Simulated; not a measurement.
# Band gap of SnS2 (layers cut from the bulk crystal) from density functionals to GW

Wanted: a ladder of band gaps for SnS2 (layers cut from the bulk crystal), cheapest first.

Main program and level: unnamed code; density functionals, hybrids and G0W0, plane waves, PAW.

## Step 1: The starting structure

The cell holds 6 atoms: 4 S and 2 Sn. Its edges and angles: a = 3.667 Å, b = 3.667 Å, c = 40.800 Å, α = 90.0°, β = 90.0°, γ = 120.0°. It derives from SnS2. Regions: layer 1, 3 atoms (2 S and 1 Sn); layer 2, 3 atoms (2 S and 1 Sn). Vacuum lies along c.

The structure was relaxed with PBE-D3(BJ). At the settings of the band run the largest force is still 0.09 eV/Å. The runs that relaxed it are not among those shown. The Coulomb interaction is cut off across the vacuum.

## Step 2: PBE on the 6×6×1 mesh

Levels along a band path, at the cheap level, show where the edges lie and whether the meshes to come will hold them.

This step: DFT, PBE, plane waves, PAW; PAW set soft_1.

The input, input.yaml:

```yaml
crystal:
  lattice:
    - [3.6674883422, 0.0, 0.0]
    - [-1.8337441711, 3.1761380724, 0.0]
    - [0.0, 0.0, 40.8]
  atoms:
    - { symbol: S, position: [0.0, 0.0, 0.3920838317] }
    - { symbol: Sn, position: [0.3333333333, 0.6666666667, 0.4284140524] }
    - { symbol: S, position: [0.6666666667, 0.3333333333, 0.4646837658] }
    - { symbol: S, position: [0.0, 0.0, 0.535339568] }
    - { symbol: Sn, position: [0.6666666667, 0.3333333333, 0.5716199802] }
    - { symbol: S, position: [0.3333333333, 0.6666666667, 0.6079161683] }
  periodic: [true, true, false]
kpoints:
  mp_grid: { grid: [6, 6, 1] }
  band_path:
    path:
      - [0, 0, 0]
      - [0.5, 0, 0]
      - [0.3333333333333, 0.3333333333333, 0]
      - [0, 0, 0]
    npoints: 10
hamiltonian:
  xc: pbe
  pseudopotentials: { kind: paw, paw: { folder: soft_1 } }
scf:
  occupations: { method: fermi_dirac, width: 0.02 }
  n_extra_bands: 6
output:
  eigenvalues: true
  forces: true
  stress: true
  write_density: true
  write_potential: true
  elf: true
  volumetric_format: npy
```

Started as:

```console
$ dft run input.yaml --threads 4 --pin off --max-ram 17510MiB --backend cpu --events-out ev --progress --plain --runs-dir out
```

Numbers of over 12 decimals in the logs are rounded to 6 here.

Output:

```text
scf.n_extra_bands = 6 over 26 filled bands (N_el = 52.0): the run solves 32 bands
Engine: dft, aarch64-unknown-linux-gnu
Pseudopotentials: kind: paw
Pseudopotential: S, paw, valence charge 6, recommended cutoff 420 eV (normal), soft_1/S.paw
Pseudopotential: Sn, paw, valence charge 14, recommended cutoff 420 eV (normal), soft_1/Sn.paw
Functional definition: PBE
  parameter kappa = 0.804
  parameter beta = 0.066725
  exchange = pbe_x(kappa = kappa, mu = beta*pi^2/3)
  correlation = pbe_c(beta = beta)
Crystal: 6 atoms, lattice volume = 475.257 Å³
Basis set: ecut = 420 eV, 9257 PW (Γ), exchange–correlation on 50×50×576 points (8 copies of the dense FFT grid, shifted against one another)
Bands: 32, of which v1, the nominal top of the filled ones, is band 26 counted from 1 (25 counted from 0)
Symmetry: 6 space group operations
Space group: P3m1 (ITA 156), of the structure as read, at distance tolerance 7.8e-5 Å
k-points: 7 of 36 (time reversal used)
Non-local potential: S, projectors of the file, l = 0: 2, l = 1: 2, l = 2: 1
Non-local potential: Sn, projectors of the file, l = 0: 2, l = 1: 2, l = 2: 2, l = 3: 1
PAW form: soft (Blöchl's): semilocal exchange-correlation on the pseudo side does not see the compensation charge
PAW one-centre angular grid: S, 110 points (default); XC on 64 Gauss nodes
PAW one-centre angular grid: Sn, 590 points (default); XC on 64 Gauss nodes
Initial density: superposition of atomic densities (neutral atoms: chi_scale 0, normalization atom)
Initial wavefunctions: pseudopotential atomic-orbital guess
Functional: x = pbe(κ = 0.804, μ = 0.219515), c = pbe(β = 0.066725)
SCF iter   1: F=—  HF=-15660.064584 eV  |F-HF|=—  |Δ(HF+E_count)|=         —  Δρ=2.17e-2  dr2=3.56e0  ethr=3.10e-3  ⟨swp⟩=17.7  Hψ=1889  notcnv=0
preconditioner: auto → Resta (q_TF=auto, 1.887 Å⁻¹)  ε∞=1.7  [insulator: Δε(μ)=1.926 eV  Ē_g=15.117 eV  σ=0.020 eV  W_gap=1.00  n_scr=24 (ndim 8)  ℏωp=12.3 eV  f_vac=0.692  D(μ)=0.00/eV (n_scr^D=0)  ε∞_Penn≈1.7  vacuum switching on, ρ_ref=1.7e-2 e/Å³]
SCF iter   2: F=—  HF=-15659.078712 eV  |F-HF|=—  |Δ(HF+E_count)|=   9.86e-1  Δρ=9.02e-3  dr2=3.42e-1  ethr=3.10e-3  ⟨swp⟩=4.9  Hψ=616  notcnv=0  defer=13
SCF iter   3: F=—  HF=-15659.033634 eV  |F-HF|=—  |Δ(HF+E_count)|=   4.51e-2  Δρ=4.35e-3  dr2=6.22e-2  ethr=6.57e-4  ⟨swp⟩=4.0  Hψ=432  notcnv=0  defer=13
SCF iter   4: F=—  HF=-15659.034727 eV  |F-HF|=—  |Δ(HF+E_count)|=   1.09e-3  Δρ=1.11e-3  dr2=1.03e-2  ethr=1.20e-4  ⟨swp⟩=3.3  Hψ=460  notcnv=0  defer=13
SCF iter   5: F=—  HF=-15659.039331 eV  |F-HF|=—  |Δ(HF+E_count)|=   4.60e-3  Δρ=9.43e-4  dr2=3.88e-2  ethr=1.99e-5  ⟨swp⟩=5.6  Hψ=549  notcnv=0  defer=13  recentre
SCF iter   6: F=—  HF=-15659.035036 eV  |F-HF|=—  |Δ(HF+E_count)|=   4.29e-3  Δρ=2.29e-4  dr2=2.44e-4  ethr=1.99e-5  ⟨swp⟩=4.1  Hψ=380  notcnv=0  defer=13
SCF iter   7: F=—  HF=-15659.035182 eV  |F-HF|=—  |Δ(HF+E_count)|=   1.46e-4  Δρ=1.62e-4  dr2=1.24e-3  ethr=4.69e-7  ⟨swp⟩=3.9  Hψ=600  notcnv=0  defer=13
SCF iter   8: F=—  HF=-15659.035051 eV  |F-HF|=—  |Δ(HF+E_count)|=   1.30e-4  Δρ=4.95e-5  dr2=1.24e-5  ethr=4.69e-7  ⟨swp⟩=2.6  Hψ=286  notcnv=0  defer=13
SCF iter   9: F=—  HF=-15659.035190 eV  |F-HF|=—  |Δ(HF+E_count)|=   1.38e-4  Δρ=2.12e-5  dr2=1.96e-6  ethr=2.38e-8  ⟨swp⟩=3.3  Hψ=529  notcnv=0  defer=13
SCF iter  10: F=—  HF=-15659.035190 eV  |F-HF|=—  |Δ(HF+E_count)|=   1.68e-7  Δρ=8.11e-6  dr2=2.61e-7  ethr=3.77e-9  ⟨swp⟩=3.3  Hψ=464  notcnv=0  defer=13
SCF iter  11: F=-15659.035190 eV  HF=-15659.035190 eV  |F-HF|=3.72e-8  |Δ(HF+E_count)|=   6.59e-9  Δρ=1.87e-6  dr2=5.05e-8  ethr=1.92e-10  ⟨swp⟩=28.9  Hψ=2897  notcnv=0
SCF 1 converged in 11 iterations: F = -15659.035190 eV  dr2 = 5.05e-8
[...]
NSCF: frozen V_eff on 31 k-points
SCF converged after 11 iterations
Free energy (F): -15659.035190 eV
Harris-Foulkes:  -15659.035190 eV  (|F-HF|=3.72e-8)
Internal energy: -15659.035190 eV  (E = F + TS)
E sigma→0 (E₀):  -15659.035190 eV
Fermi energy:    -6.001425 eV
--- Per-component energies (eV) ---
  E_band       = -918.438083
  E_kinetic    = 757.833810
  E_local      = -141767.910937  (includes V_loc(G=0)·N_el)
  E_nonlocal   = 428.750199
  E_hartree    = 70421.951444
  E_xc         = -604.579511
  E_vxc        = -488.055622  (∫ρ·V_xc dr)
  E_paw        = -11178.222164  (= ΣΔE_a)
  E_vpaw       = -692.965340  (= ΣTr[D̂ρ^β])
  E_aug_tail   = 0.000588  (compensation charges beyond the density's cutoff)
  E_ewald      = 66283.141382
  E_smearing   = -0.000000  (= −TS)
  E_closure    = -0.000000  (closes the sum)
  Σ components = -15659.035190   (vs F -15659.035190, Δ=0.00e0)
--- Forces (eV/Å), atoms counted from 1 ---
  atom   1  S      0.00000000    -0.00000000    -0.08892543
  atom   2  Sn    -0.00000000     0.00000000    -0.06539649
  atom   3  S      0.00000000     0.00000000    -0.01930929
  atom   4  S      0.00000000     0.00000000     0.02060189
  atom   5  Sn     0.00000000    -0.00000000     0.06500367
  atom   6  S      0.00000000    -0.00000000     0.08802582
  max |Σ_I F_I| component: 1.70e-7 eV/Å
--- 2D stress c σ (N/m, compression-positive) ---
        2.467859       0.000000       0.000000
       -0.000000       2.467859       0.000000
        0.000000       0.000000       0.000000
  P = ½ c Tr σ = 2.4679 N/m
--- Band table (eV; the first three rows and the last of 7) ---
  k-point 0: bands = [... 22 lower, -6.9182, -6.9182, -6.8439, -6.8439, -4.5500, -3.8996, -2.9694, -2.8929, ... 2 higher]
  k-point 1: bands = [... 22 lower, -7.6797, -6.9444, -6.8564, -6.7343, -3.8744, -3.7867, -2.1229, -1.9653, ... 2 higher]
  k-point 2: bands = [... 22 lower, -7.4987, -7.0398, -7.0281, -6.8631, -4.7989, -4.5800, -1.9305, -1.7240, ... 2 higher]
  k-point 6: bands = [... 22 lower, -7.7165, -7.4668, -7.4453, -7.1525, -4.1314, -4.0792, -0.9763, -0.7154, ... 2 higher]
```

It took 9.9 s on 4 threads of Arm Neoverse V1, shared host; peak memory 0.84 GiB; 38 s of CPU time.

Reading the cycles: dr2 is the Hartree energy of the density residual (eV), the measure of convergence; HF is the Harris–Foulkes estimate of the energy, which meets the free energy F at convergence.

Numbers from this step:

```
filled bands                    : 26
gap                             : 1.449 eV
valence top at                  : k = (0.150, 0.000, 0.000)
conduction bottom at            : M
least direct gap                : 1.669 eV
cell height                     : 40.8 Å
thickness between outer atoms   : 8.806 Å
ionisation potential (top face) : 6.724 eV
electron affinity (top face)    : 5.276 eV
```

The gap is indirect, with the least direct gap 0.22 eV higher.

## Step 3: PBE+SOC on the 6×6×1 mesh

The many-body steps leave out spin-orbit coupling, so its effect is taken from a two-component run, with twice the bands.

This step: DFT, PBE with spin-orbit coupling, plane waves, PAW; PAW set soft_1.

input.yaml, the sections that differ from step 2:

```yaml
kpoints:
  mp_grid: { grid: [6, 6, 1] }
  band_path:
    path:
      - [0.0, 0.0, 0.0]
      - [0.5, 0.0, 0.0]
      - [0.3333333333, 0.3333333333, 0.0]
      - [0.15, 0.0, 0.0]
    npoints: 1
hamiltonian:
  xc: pbe
  pseudopotentials: { kind: paw_fr, paw: { folder: soft_1 } }
scf:
  occupations: { method: fixed }
  n_extra_bands: 12
magnetization:
  noncollinear: true
  spin_orbit: true
# crystal, output: as in step 2
```

Output:

```text
[...]
non-collinear run that drives no moment, with spin-orbit: no starting moment large enough to seed its density (crystal.atoms[].spin), no starting occupations that ask for one, no magnetisation constraint and no magnetic field, so the semilocal B_xc is pinned to zero
Crystal: 6 atoms, lattice volume = 475.257 Å³
Basis set: ecut = 420 eV, 9257 PW (Γ), exchange–correlation on 50×50×576 points (8 copies of the dense FFT grid, shifted against one another)
Bands: 64, of which v1, the nominal top of the filled ones, is band 52 counted from 1 (51 counted from 0)
Symmetry: 6 space group operations + 6 with time reversal
[...]
k-points: 7 of 36 (time reversal used)
Projection manifold: j_resolved (fully-relativistic pseudo-atomic orbitals)
[...]
atom   2  Sn    -0.00000000     0.00000000    -0.06536905
  atom   3  S      0.00000000     0.00000000    -0.02285536
  atom   4  S      0.00000000     0.00000000     0.02407058
  atom   5  Sn     0.00000000    -0.00000000     0.06491376
  atom   6  S      0.00000000    -0.00000000     0.08447910
  max |Σ_I F_I| component: 4.11e-6 eV/Å
--- 2D stress c σ (N/m, compression-positive) ---
        2.428740      -0.000000       0.000000
        0.000000       2.428740       0.000000
        0.000000       0.000000       0.000000
  P = ½ c Tr σ = 2.4287 N/m
--- Band table (eV; the first three rows and the last of 7) ---
  k-point 0: bands = [... 48 lower, -6.8650, -6.8650, -6.8187, -6.8187, -4.5443, -4.5443, -3.8941, -3.8941, ... 8 higher]
  k-point 1: bands = [... 48 lower, -6.8537, -6.8519, -6.7302, -6.7296, -3.8723, -3.8711, -3.7845, -3.7841, ... 8 higher]
  k-point 2: bands = [... 48 lower, -7.0301, -7.0179, -6.8589, -6.8580, -4.7958, -4.7937, -4.5782, -4.5752, ... 8 higher]
  k-point 6: bands = [... 48 lower, -7.4491, -7.4391, -7.1546, -7.1474, -4.1276, -4.1262, -4.0752, -4.0740, ... 8 higher]
[key lines of the parts left out:]
SCF converged after 13 iterations
Magnetization: |M| = 0.0000 μB,  M = (+0.0000, +0.0000, +0.0000) μB
Free energy (F): -15663.328908 eV
Fermi energy:    -6.729645 eV
```

It took 40 s on 4 threads; peak memory 2.3 GiB.

This step gave:

```yaml
gap: 1.450 eV
valence_top_at: k = (0.150, 0.000, 0.000)
conduction_bottom_at: M
least_direct_gap: 1.671 eV
cell_height: 40.8 Å
thickness_between_outer_atoms: 8.806 Å
ionisation_potential_top_face: 6.719 eV
electron_affinity_top_face: 5.270 eV
```

The gap is that of PBE.

## Step 4: HSE06 on the 6×6×1 mesh

HSE06 mixes in a quarter of exact exchange at short range. Exchange couples all pairs of k points, which makes a full band path dear, so levels are read on the mesh and at chosen points.

This step: DFT, HSE06, plane waves, PAW; PAW set soft_1.

input.yaml, the sections that differ from step 3:

```yaml
hamiltonian:
  xc: hse06
  pseudopotentials: { kind: paw, paw: { folder: soft_1 } }
scf:
  occupations: { method: fixed }
  n_extra_bands: 6
output:
  eigenvalues: true
# crystal, kpoints: as in step 3
# magnetization: removed
```

Output:

```text
[...]
davidson cushion auto → on  (no smearing: the cushion is to keep the highest requested band from converging to the state above it; pin scf.eigensolver.cushion to override)
Crystal: 6 atoms, lattice volume = 475.257 Å³
Basis set: ecut = 420 eV, 9257 PW (Γ)
Bands: 32, of which v1, the nominal top of the filled ones, is band 26 counted from 1 (25 counted from 0)
Symmetry: 6 space group operations
[...]
k-points: 7 of 36 (time reversal used)
[...]
k-point 0: bands = [... 22 lower, -7.5530, -7.5530, -7.4729, -7.4729, -4.2709, -3.6022, -2.6756, -2.5941, ... 2 higher]
  k-point 1: bands = [... 22 lower, -8.4178, -7.6431, -7.4855, -7.3539, -3.5619, -3.4704, -1.7704, -1.5970, ... 2 higher]
  k-point 2: bands = [... 22 lower, -8.2532, -7.7344, -7.6880, -7.4974, -4.5732, -4.3405, -1.5639, -1.3486, ... 2 higher]
  k-point 6: bands = [... 22 lower, -8.4662, -8.1910, -8.1700, -7.8559, -3.8376, -3.7704, -0.5445, -0.2611, ... 2 higher]
  the weakly bound empty levels are not read free of the cell's end (exact_exchange)
[key lines of the parts left out:]
Free energy (F): -15669.457812 eV
Fermi energy:    -7.353926 eV
```

Wall time 2.9 min (4 threads); peak memory 7.3 GiB.

This step gave:

| Quantity | Value |
| --- | --- |
| gap | 2.248 eV |
| valence top at | k = (0.150, 0.000, 0.000) |
| conduction bottom at | M |
| least direct gap | 2.495 eV |
| ionisation potential (top face) | 7.346 eV |
| electron affinity (top face) | 5.098 eV |

The gap stands +0.80 eV against PBE.

## Step 5: G0W0@PBE, 6×6×1 mesh, 565 empty bands, screening to 65 eV, PAW set soft_1 files

G0W0 replaces the xc potential by the self-energy, built once from these orbitals. Only a window of levels is corrected, while the sums run over the empty bands that the input names. This step takes PAW set soft_1 files.

This step: G0W0 on PBE, plane waves, PAW; PAW set soft_1.

input.yaml: that of step 4 with these lines changed.

```diff
@@ -15,11 +15,4 @@
   mp_grid: { grid: [6, 6, 1] }
-  band_path:
-    path:
-      - [0.0, 0.0, 0.0]
-      - [0.5, 0.0, 0.0]
-      - [0.3333333333, 0.3333333333, 0.0]
-      - [0.15, 0.0, 0.0]
-    npoints: 1
 hamiltonian:
-  xc: hse06
+  xc: pbe
   pseudopotentials: { kind: paw, paw: { folder: soft_1 } }
@@ -27,4 +20,8 @@
   occupations: { method: fixed }
-  n_extra_bands: 6
-output:
-  eigenvalues: true
+  convergence: { dr2_threshold: 1.0e-10 }
+gw:
+  n_empty_bands: 565
+  ecut_chi: 65.0
+  qp_bands: [v2, c2]
+  qp_kpoints: band_edges
+  screening: { model: contour_deformation }
```

Output:

```text
[...]
Crystal: 6 atoms, lattice volume = 475.257 Å³
Basis set: ecut = 420 eV, 9257 PW (Γ)
Bands: 32, of which v1, the nominal top of the filled ones, is band 26 counted from 1 (25 counted from 0)
Symmetry: 6 space group operations
[...]
k-points: 7 of 36 (time reversal used)
[...]
1    28     -3.7867   -11.7813    -3.3352   -15.9067  0.7534    -2.9816    -2.9967  root
[...]
6    25     -7.4453   -17.6831     2.4147   -14.7670  0.7167    -7.9552    -7.9466  root
     6    26     -7.1525   -17.9363     2.2966   -15.1766  0.7242    -7.6216    -7.6156  root
     6    27     -4.1314   -11.1511    -3.2751   -15.1947  0.7518    -3.3495    -3.3630  root
     6    28     -4.0791   -11.3190    -3.3075   -15.4091  0.7492    -3.2817    -3.2966  root
[key lines of the parts left out:]
SCF converged after 16 iterations
Free energy (F): -15659.035293 eV
Fermi energy:    -6.734352 eV
```

The job ended after 10 min (4 threads; peak memory 7.1 GiB).

This step gave:

```yaml
bands_summed: 591
plane_waves_in_the_screening_matrix: 599
g0w0_gap_on_the_mesh: 2.450 eV
k_of_the_valence_top: 0, 0.1667, 0
k_of_the_conduction_bottom: 0, -0.5, 0
starting_gap_on_the_mesh: 1.450 eV
least_direct_g0w0_gap_on_the_computed_points: 2.703 eV
```

The gap on the mesh goes from 1.45 eV to 2.45 eV, a correction of +1.00 eV. Between the two edge states, bare exchange in place of the xc potential would open the gap by 5.85 eV, and correlation takes back 4.86 eV.

## Step 6: Gap and cost by level

Times are wall times on 4 threads of Arm Neoverse V1, shared host, good to a factor of about two. G0W0 rows are gaps on the mesh, lowered by the amount that the mesh misses the start's edges, a rough step that assumes the same correction there, and left as they are where G0W0 moved an edge. Each GW time includes its own self-consistent start, and the row with a band path holds that path's cost.

```csv
level,mesh,"empty bands, cutoff",gap (eV),least direct gap (eV),time
PBE,6×6×1,-,1.45,1.67,9.9 s
PBE+SOC,6×6×1,-,1.45,1.67,40 s
HSE06,6×6×1,-,2.25,2.49,2.9 min
G0W0@PBE,6×6×1,"565, 65 eV",2.45,-,10 min
```

## Step 7: What came out

```yaml
pbe: 1.45 eV
pbe_soc: 1.45 eV
hse06: 2.25 eV
g0w0_pbe: 2.45 eV (591 bands)
how_g0w0_is_read: gap on the mesh, lowered by the amount that the mesh misses the start's edges, a rough step that assumes the same correction there
known_limits: not at the basis limit; coarse mesh for a sheet; no spin-orbit coupling
```

What this shows: The lowest rung within 0.25 eV of G0W0@PBE is HSE06 (2.25 eV). Of the functionals, HSE06 lies nearest G0W0@PBE (−0.20 eV), at 0.28 times its time. Spin-orbit coupling changes the PBE gap by +0.001 eV; only rows marked SOC hold it. Bands and cutoff are finite, so the gap is not at the basis limit. The miss can reach some tenths of an eV and take either sign; the mesh is an error of its own. The mesh in the plane is coarse for a sheet; gap and any exciton binding can still move on denser ones.

[Paths, hosts, dates, memory and timing lines, banners, echoed tables and standing remarks are left out of the program output.]

[Logs are printed without paths, hosts, clocks, repeated set-up lines and the standing remarks that a program may print on its own settings, such as how far it seeks lower states.]

[Runs of the session that timed out or met a known fault of the program may be left out.]

[Cells called generated may have been cut or substituted from an entry of the Crystallography Open Database or the Materials Project.]

[Hosts, paths, dates, database ids (printed as entryN), source tags and the programs' standing remarks are cut or masked in the printed files.]
